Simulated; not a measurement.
**hypothetical SrFeTe3: parallel and opposed starts**

A self-consistent run ends on one state, which hangs on the start. Several orders of hypothetical SrFeTe3 are therefore started and their energies compared.

Method: PBE with U = 4.5 eV on Fe d; plane-wave spin-polarised DFT, collinear, default PAW files, relaxation of atoms and cell.

Report form: the programs' logs are mostly left out.

In doubt: warnings of the run leave room for a lower electronic state (step 3), so energies may not be the lowest and differences between runs may mislead; couplings from runs with rigid moments are approximate, which bears on exchange couplings and what follows from them.

**1. Set-up**

Symmetry: Pm-3m, No. 221, cubic system. The conventional cell has a = 4.312 Å, b = 4.312 Å, c = 4.312 Å, α = 90.00°, β = 90.00°, γ = 90.00°. Nearest to Sr lie 12 Te at 3.05 Å. Fe has 6 Te at 2.16 Å nearest. Te has 2 Fe at 2.16 Å and 8 Te at 3.05 Å and 4 Sr at 3.05 Å nearest. invented: SrFeO3 (Pm-3m) with Te for O. Farther neighbours and most contacts between anions are not listed.

**2. A first, coarse relaxation**

Cell and atoms are relaxed together, until forces and stress fall under their thresholds.

The input, input.yaml:

```yaml
crystal:
  lattice:
    - [4.311788, 0.0, 0.0]
    - [0.0, 4.311788, 0.0]
    - [0.0, 0.0, 4.311788]
  atoms:
    - { symbol: Sr, position: [0.0, 0.0, 0.0] }
    - { symbol: Fe, position: [0.5, 0.5, 0.5], spin: 4.0 }
    - { symbol: Te, position: [0.0, 0.5, 0.5] }
    - { symbol: Te, position: [0.5, 0.0, 0.5] }
    - { symbol: Te, position: [0.5, 0.5, 0.0] }
magnetization:
  spin_polarized: true
kpoints:
  mp_grid: { grid: [4, 4, 4] }
hamiltonian:
  xc: pbe
  hubbard: { sites: [{ species: Fe, l: d, u_eff: 4.5 }] }
scf:
  occupations: { method: fermi_dirac, width: 0.1 }
  lower_state_search: "off"
relax:
  adjacent_minimum: "off"
  f_tol: 0.05
  max_steps: 40
  cell: { stress_tol: 0.5 }
```

The run is started by

```
$ dft run input.yaml --threads 2 --pin off --max-ram 5120MiB --backend cpu --events-out ev --progress --plain --runs-dir out
```

Wall time 47 s (2 threads of Arm Neoverse V1, shared host); peak memory 0.55 GiB.

The steps of the relaxation:

| step | energy less that of the first step (eV) | largest force component (eV/Å) | pressure (GPa) | volume (Å³) |
| --- | --- | --- | --- | --- |
| 1 | 0.0000 | 0.0000 | 100.25 | 80.16 |
| 2 | -5.7970 | 0.0000 | 55.39 | 92.47 |
| 3 | -9.2142 | 0.0000 | 28.27 | 105.97 |
| 4 | -10.9174 | 0.0000 | 10.11 | 120.73 |
| 5 | -11.2516 | 0.0000 | 0.82 | 130.86 |
| 6 | -11.2538 | 0.0000 | -0.01 | 131.83 |
| 7* | -11.7665 | 0.0000 | 5.95 | 131.83 |
| 8 | -11.9573 | 0.0000 | 2.76 | 139.03 |
| 9 | -12.0210 | 0.0000 | 0.42 | 145.91 |
| 10* | -12.0236 | 0.0000 | 0.39 | 145.91 |

Relaxation steps marked * repeat the geometry before them on a plane-wave basis chosen anew for their cell, so energy and pressure can jump there.

The run keeps the 48 symmetry operations that it works with, so distortions that break them were not tested.

| cell as run | before | after | change |
| --- | --- | --- | --- |
| a (Å) | 4.312 | 5.265 | +22.1 % |
| b (Å) | 4.312 | 5.265 | +22.1 % |
| c (Å) | 4.312 | 5.265 | +22.1 % |
| volume (Å³/atom) | 16.03 | 29.18 | +82.0 % |

Final coordinates:

```cif
data_structure
_symmetry_space_group_name_H-M 'P 1'
_symmetry_Int_Tables_number 1
_cell_length_a 5.2646
_cell_length_b 5.2646
_cell_length_c 5.2646
_cell_angle_alpha 90.000
_cell_angle_beta 90.000
_cell_angle_gamma 90.000
_cell_volume 145.91
loop_
_atom_site_label
_atom_site_type_symbol
_atom_site_fract_x
_atom_site_fract_y
_atom_site_fract_z
_atom_site_occupancy
Sr1 Sr 0.00000 0.00000 0.00000 1
Fe2 Fe 0.50000 0.50000 0.50000 1
Te3 Te 0.00000 0.50000 0.50000 1
Te4 Te 0.50000 0.00000 0.50000 1
Te5 Te 0.50000 0.50000 0.00000 1
```

The relaxation ends with a pressure of 0.39 GPa.

**3. Relaxation**

This relaxation starts from the cell in which the run before ended, with a plane-wave basis chosen for that cell.

input.yaml, the sections that differ from step 2:

```yaml
crystal:
  lattice:
    - [5.26457585, 0.0, 0.0]
    - [0.0, 5.26457585, 0.0]
    - [0.0, 0.0, 5.26457585]
  atoms:
    - { symbol: Sr, position: [0.0, 0.0, 0.0] }
    - { symbol: Fe, position: [0.5, 0.5, 0.5], spin: 4.0 }
    - { symbol: Te, position: [0.0, 0.5, 0.5] }
    - { symbol: Te, position: [0.5, 0.0, 0.5] }
    - { symbol: Te, position: [0.5, 0.5, 0.0] }
relax:
  adjacent_minimum: "off"
  f_tol: 0.01
  max_steps: 60
  cell: {}
# magnetization, kpoints, hamiltonian, scf: as in step 2
```

Elapsed: 86 s, on 2 threads; peak memory 0.72 GiB; 2.8 min of CPU time.

Step by step:

| step | energy less that of the first step (eV) | largest force component (eV/Å) | pressure (GPa) | volume (Å³) |
| --- | --- | --- | --- | --- |
| 1 | 0.0000 | 0.0000 | 4.40 | 145.91 |
| 2 | -0.1715 | 0.0000 | -0.46 | 161.83 |
| 3 | -0.1745 | 0.0000 | -0.07 | 160.18 |
| 4 | -0.1746 | 0.0000 | 0.00 | 159.89 |
| 5* | -0.1769 | 0.0000 | 0.01 | 159.89 |

Relaxation steps marked * repeat the geometry before them on a plane-wave basis chosen anew for their cell, so energy and pressure can jump there.

Forces are held to the 48 operations that the run works with; a distortion that breaks them can't arise in this run.

| conventional cell, symmetrised | before | after | change |
| --- | --- | --- | --- |
| a (Å) | 5.265 | 5.428 | +3.1 % |
| b (Å) | 5.265 | 5.428 | +3.1 % |
| c (Å) | 5.265 | 5.428 | +3.1 % |
| volume (Å³/atom) | 29.18 | 31.98 | +9.6 % |

Final coordinates:

```xyz
5
Lattice="5.4276 0.0000 0.0000 0.0000 5.4276 0.0000 0.0000 0.0000 5.4276" Properties=species:S:1:pos:R:3 pbc="T T T"
Sr    0.0000    0.0000    0.0000
Fe    2.7138    2.7138    2.7138
Te    0.0000    2.7138    2.7138
Te    2.7138    0.0000    2.7138
Te    2.7138    2.7138    0.0000
```

The relaxation ends with a pressure of 0.01 GPa.

**4. Run 1 (ferro +)**

The first start has every moment pointing the same way.

input.yaml, the sections that differ from step 3:

```yaml
crystal:
  lattice:
    - [5.42758397, 0.0, 0.0]
    - [0.0, 5.42758397, 0.0]
    - [0.0, 0.0, 5.42758397]
  atoms:
    - { symbol: Sr, position: [0.0, 0.0, 0.0] }
    - { symbol: Fe, position: [0.5, 0.5, 0.5], spin: 4.0 }
    - { symbol: Te, position: [0.0, 0.5, 0.5] }
    - { symbol: Te, position: [0.5, 0.0, 0.5] }
    - { symbol: Te, position: [0.5, 0.5, 0.0] }
scf:
  occupations: { method: fermi_dirac, width: 0.1 }
checkpoint:
  write: ground.run
  compress: false
  write_wavefunctions: false
  write_every: 100000
# magnetization, kpoints, hamiltonian: as in step 3
# relax: removed
```

Elapsed: 37 s, on 2 threads; peak memory 0.97 GiB; 74 s of CPU time.

Site moment by atom:

| atom | site moment (μB) |
| --- | --- |
| Sr1 | 0.01 |
| Fe2 | 3.06 |
| Te3 | -0.03 |
| Te4 | -0.03 |
| Te5 | -0.03 |

The run ends ferromagnetic, with moments up to 3.06 μB.

**5. Order 2, typed as antiferro q=(1/2,1/2,1/2) +−**

Wavevectors q are in fractions of the reciprocal vectors of the first cell as typed.

Now an order with opposed moments, at the same cutoff and smearing.

The shells start from the occupation matrices of the lowest run so far, in the hope that the orders share one orbital state.

This order needs a doubled cell of 10 atoms.

The input, input.yaml:

```yaml
crystal:
  lattice:
    - [10.85516794, 0.0, 0.0]
    - [5.42758397, 5.42758397, 0.0]
    - [5.42758397, 0.0, 5.42758397]
  atoms:
    - { symbol: Sr, position: [0.0, 0.0, 0.0] }
    - { symbol: Sr, position: [0.5, 0.0, 0.0] }
    - { symbol: Fe, position: [0.75, 0.5, 0.5], spin: 4.0 }
    - { symbol: Fe, position: [0.25, 0.5, 0.5], spin: -4.0 }
    - { symbol: Te, position: [0.5, 0.5, 0.5] }
    - { symbol: Te, position: [0.0, 0.5, 0.5] }
    - { symbol: Te, position: [0.0, 0.0, 0.5] }
    - { symbol: Te, position: [0.5, 0.0, 0.5] }
    - { symbol: Te, position: [0.0, 0.5, 0.0] }
    - { symbol: Te, position: [0.5, 0.5, 0.0] }
magnetization:
  spin_polarized: true
kpoints:
  mp_grid: { grid: [2, 4, 4] }
hamiltonian:
  xc: pbe
  hubbard:
    occupation_matrices:
      a1_more:
        matrix:
          - [0.9325, 0.0, 0.0, 0.0, 0.0]
          - [0.0, 0.9962, 0.0, 0.0, 0.0]
          - [0.0, 0.0, 0.9962, 0.0, 0.0]
          - [0.0, 0.0, 0.0, 0.9325, 0.0]
          - [0.0, 0.0, 0.0, 0.0, 0.9962]
      a1_less:
        matrix:
          - [0.7872, 0.0, 0.0, 0.0, 0.0]
          - [0.0, 0.0433, 0.0, 0.0, 0.0]
          - [0.0, 0.0, 0.0433, 0.0, 0.0]
          - [0.0, 0.0, 0.0, 0.7872, 0.0]
          - [0.0, 0.0, 0.0, 0.0, 0.0433]
    sites:
      - { site: 2, l: d, u_eff: 4.5, starting_ns: [{ spin: up, occupation_matrix: a1_more }, { spin: down, occupation_matrix: a1_less }] }
      - { site: 3, l: d, u_eff: 4.5, starting_ns: [{ spin: up, occupation_matrix: a1_less }, { spin: down, occupation_matrix: a1_more }] }
scf:
  occupations: { method: fermi_dirac, width: 0.1 }
  lower_state_search: "off"
checkpoint:
  write: ground.run
  compress: false
  write_wavefunctions: false
  write_every: 100000
```

It took 29 s on 2 threads; peak memory 1 GiB; 57 s of CPU time.

Site moment by atom:

| atom | site moment (μB) |
| --- | --- |
| Sr1 | 0.00 |
| Sr2 | 0.00 |
| Fe3 | 3.18 |
| Fe4 | -3.18 |
| Te5 | 0.00 |
| Te6 | 0.00 |
| Te7 | 0.00 |
| Te8 | 0.00 |
| Te9 | 0.00 |
| Te10 | 0.00 |

The program warns that the typed orbital occupations were not kept in this run.

The run ends antiferromagnetic, with moments up to 3.18 μB, 8.95 meV an atom below the first run in free energy.

**6. Order 3, typed as antiferro q=(0,0,1/2) +−**

A self-consistent run from these starting moments shows which magnetic state they lead to.

The shells start from the occupation matrices of the lowest run so far, in the hope that the orders share one orbital state.

This order needs a doubled cell of 10 atoms.

This run holds the same structure in another cell (a 10.855 → 5.428 Å, b 7.676 → 5.428 Å, c 7.676 → 10.855 Å, α 60.0 → 90.0°, β 45.0 → 90.0°, γ 45.0 → 90.0°).

The input, input.yaml:

```yaml
crystal:
  lattice:
    - [5.42758397, 0.0, 0.0]
    - [0.0, 5.42758397, 0.0]
    - [0.0, 0.0, 10.85516794]
  atoms:
    - { symbol: Sr, position: [0.0, 0.0, 0.0] }
    - { symbol: Sr, position: [0.0, 0.0, 0.5] }
    - { symbol: Fe, position: [0.5, 0.5, 0.25], spin: 4.0 }
    - { symbol: Fe, position: [0.5, 0.5, 0.75], spin: -4.0 }
    - { symbol: Te, position: [0.0, 0.5, 0.25] }
    - { symbol: Te, position: [0.0, 0.5, 0.75] }
    - { symbol: Te, position: [0.5, 0.0, 0.25] }
    - { symbol: Te, position: [0.5, 0.0, 0.75] }
    - { symbol: Te, position: [0.5, 0.5, 0.0] }
    - { symbol: Te, position: [0.5, 0.5, 0.5] }
magnetization:
  spin_polarized: true
kpoints:
  mp_grid: { grid: [4, 4, 2] }
hamiltonian:
  xc: pbe
  hubbard:
    occupation_matrices:
      a1_more:
        matrix:
          - [0.9502, 0.0, 0.0, 0.0, 0.0]
          - [0.0, 0.9967, 0.0, 0.0, 0.0]
          - [0.0, 0.0, 0.9967, 0.0, 0.0]
          - [0.0, 0.0, 0.0, 0.9502, 0.0]
          - [0.0, 0.0, 0.0, 0.0, 0.9967]
      a1_less:
        matrix:
          - [0.7438, 0.0, 0.0, 0.0, 0.0]
          - [0.0, 0.0477, 0.0, 0.0, 0.0]
          - [0.0, 0.0, 0.0477, 0.0, 0.0]
          - [0.0, 0.0, 0.0, 0.7438, 0.0]
          - [0.0, 0.0, 0.0, 0.0, 0.0477]
    sites:
      - { site: 2, l: d, u_eff: 4.5, starting_ns: [{ spin: up, occupation_matrix: a1_more }, { spin: down, occupation_matrix: a1_less }] }
      - { site: 3, l: d, u_eff: 4.5, starting_ns: [{ spin: up, occupation_matrix: a1_less }, { spin: down, occupation_matrix: a1_more }] }
scf:
  occupations: { method: fermi_dirac, width: 0.1 }
  lower_state_search: "off"
checkpoint:
  write: ground.run
  compress: false
  write_wavefunctions: false
  write_every: 100000
```

The job ended after 44 s (2 threads; peak memory 1.1 GiB; 88 s of CPU time).

Site moment by atom:

| atom | site moment (μB) |
| --- | --- |
| Sr1 | 0.00 |
| Sr2 | 0.00 |
| Fe3 | 3.11 |
| Fe4 | -3.11 |
| Te5 | 0.01 |
| Te6 | -0.01 |
| Te7 | 0.01 |
| Te8 | -0.01 |
| Te9 | 0.00 |
| Te10 | 0.00 |

The run ends antiferromagnetic, with moments up to 3.11 μB, 4.27 meV an atom below the first run in free energy.

**7. Run 4 (antiferro q=(0,1/2,1/2) +−)**

The density is converged from the given moments; the state reached depends on that start.

To compare like with like, the orbital state of the lowest run so far is carried over.

This order needs a doubled cell of 10 atoms.

This run holds the same structure in another cell (b 5.428 → 10.855 Å, c 10.855 → 7.676 Å, α 90.0 → 45.0°).

input.yaml, the sections that differ from step 6:

```yaml
crystal:
  lattice:
    - [5.42758397, 0.0, 0.0]
    - [0.0, 10.85516794, 0.0]
    - [0.0, 5.42758397, 5.42758397]
  atoms:
    - { symbol: Sr, position: [0.0, 0.0, 0.0] }
    - { symbol: Sr, position: [0.0, 0.5, 0.0] }
    - { symbol: Fe, position: [0.5, 0.0, 0.5], spin: 4.0 }
    - { symbol: Fe, position: [0.5, 0.5, 0.5], spin: -4.0 }
    - { symbol: Te, position: [0.0, 0.0, 0.5] }
    - { symbol: Te, position: [0.0, 0.5, 0.5] }
    - { symbol: Te, position: [0.5, 0.75, 0.5] }
    - { symbol: Te, position: [0.5, 0.25, 0.5] }
    - { symbol: Te, position: [0.5, 0.25, 0.0] }
    - { symbol: Te, position: [0.5, 0.75, 0.0] }
kpoints:
  mp_grid: { grid: [4, 2, 4] }
# magnetization, hamiltonian, scf, checkpoint: as in step 6
```

The job ended after 66 s (2 threads; peak memory 1.2 GiB; 2.2 min of CPU time).

The run ends antiferromagnetic, with moments up to 3.15 μB, 7.40 meV an atom below the first run in free energy.

**8. Order 5, typed as ferro +**

An open shell under U can end in several orbital states, so this order is run again from the occupation matrices of the lowest run so far.

The input, input.yaml:

```yaml
crystal:
  lattice:
    - [5.42758397, 0.0, 0.0]
    - [0.0, 5.42758397, 0.0]
    - [0.0, 0.0, 5.42758397]
  atoms:
    - { symbol: Sr, position: [0.0, 0.0, 0.0] }
    - { symbol: Fe, position: [0.5, 0.5, 0.5], spin: 4.0 }
    - { symbol: Te, position: [0.0, 0.5, 0.5] }
    - { symbol: Te, position: [0.5, 0.0, 0.5] }
    - { symbol: Te, position: [0.5, 0.5, 0.0] }
magnetization:
  spin_polarized: true
kpoints:
  mp_grid: { grid: [4, 4, 4] }
hamiltonian:
  xc: pbe
  hubbard:
    occupation_matrices:
      a1_more:
        matrix:
          - [0.9502, 0.0, 0.0, 0.0, 0.0]
          - [0.0, 0.9967, 0.0, 0.0, 0.0]
          - [0.0, 0.0, 0.9967, 0.0, 0.0]
          - [0.0, 0.0, 0.0, 0.9502, 0.0]
          - [0.0, 0.0, 0.0, 0.0, 0.9967]
      a1_less:
        matrix:
          - [0.7438, 0.0, 0.0, 0.0, 0.0]
          - [0.0, 0.0477, 0.0, 0.0, 0.0]
          - [0.0, 0.0, 0.0477, 0.0, 0.0]
          - [0.0, 0.0, 0.0, 0.7438, 0.0]
          - [0.0, 0.0, 0.0, 0.0, 0.0477]
    sites:
      - { site: 1, l: d, u_eff: 4.5, starting_ns: [{ spin: up, occupation_matrix: a1_more }, { spin: down, occupation_matrix: a1_less }] }
scf:
  occupations: { method: fermi_dirac, width: 0.1 }
  lower_state_search: "off"
checkpoint:
  write: ground.run
  compress: false
  write_wavefunctions: false
  write_every: 100000
```

Elapsed: 12 s, on 2 threads; peak memory 0.54 GiB.

The run ends ferromagnetic, with moments up to 3.06 μB.

It ends on the same state as the earlier run of this order.

**9. Ranking**

Lowest of the starts tried; no proof of the ground state. Ranking, by row:

| typed order | final state | order kept | energy over the lowest (meV an atom) | energy (meV a magnetic atom) | largest moment (μB) | net moment (μB a cell) | atoms |
| --- | --- | --- | --- | --- | --- | --- | --- |
| antiferro q=(1/2,1/2,1/2) +- | antiferromagnetic | yes | 0 | 0 | 3.176 | 0 | 10 |
| antiferro q=(0,1/2,1/2) +- | antiferromagnetic | yes | 1.554 | 7.771 | 3.152 | 0 | 10 |
| antiferro q=(0,0,1/2) +- | antiferromagnetic | yes | 4.676 | 23.38 | 3.114 | 0 | 10 |
| ferro + | ferromagnetic | yes | 8.95 | 44.75 | 3.063 | 3.105 | 5 |

**10. Against a Heisenberg model**

Couplings from a run on the lowest state (rigid moments), for some of the shells:

| pair | distance (Å) | mean J (meV) | range within the shell (meV) |
| --- | --- | --- | --- |
| Fe–Fe | 5.43 | -3.20 | 0 |
| Fe–Fe | 7.68 | -0.342 | 0 |

With E = −Σ J e·e over ordered pairs, summed pair by pair out to 9.40 Å, the orders cost (meV a magnetic atom):

| typed order | self-consistent | from the couplings |
| --- | --- | --- |
| antiferro q=(1/2,1/2,1/2) +- | 0.0 | 0.0 |
| antiferro q=(0,1/2,1/2) +- | 7.8 | 5.6 |
| antiferro q=(0,0,1/2) +- | 23.4 | 20.2 |
| ferro + | 44.7 | 36.7 |

**11. Results**

| Quantity | Value |
| --- | --- |
| lowest state found | antiferromagnetic (typed antiferro q=(1/2,1/2,1/2) +−) |
| largest site moment in that state | 3.18 μB |
| net moment a cell in that state | 0 μB |
| next state | antiferromagnetic, 7.77 meV a magnetic atom higher |

Of the runs that finished, the antiferromagnetic state from the start «antiferro q=(1/2,1/2,1/2) +−» lies lowest, with moments up to 3.18 μB, 7.8 meV a magnetic atom below the next, another antiferromagnetic state. The moments on Fe change by no more than 4 % between the orders, so they keep their size. Some runs did not keep the orbital occupations they were started from; how far that moves their energies was not tested. The couplings rank the orders as the self-consistent runs do; the largest miss is 8.02 meV, on an order at 44.7 meV. These are free energies at a smearing of 0.1 eV. Over both relaxations the volume changed by +99.5 %. The shortest Fe–Fe distance went from 4.31 to 5.43 Å.

Caveats: Only free energies at a smearing of 0.1 eV are compared; with states at the Fermi level the differences shift at zero width. Only the starts of this study were tried; further patterns, canted and longer-period orders are not in the ranking. The program's own search for lower states was off in the run that this rests on. This state has no gap, for one spin at least. Whether the real crystal is a metal was not checked: correlation or a distortion that this level or cell lacks can open a gap in such compounds, and a U can create order in a metal. The compound is invented; its stability against other structures was not tested.

[Logs and program files are shortened in this print: banners, set-up blocks, solver, clock and traceback lines can be left out without a mark of their own.]

[Logs are printed without paths, hosts, clocks, repeated set-up lines and the standing remarks that a program may print on its own settings, such as how far it seeks lower states.]

[Hosts, paths, dates, database ids (printed as entryN), source tags and the programs' standing remarks are cut or masked in the printed files.]

[Where a cell is said to come from a database of computed structures, the database is the Materials Project.]
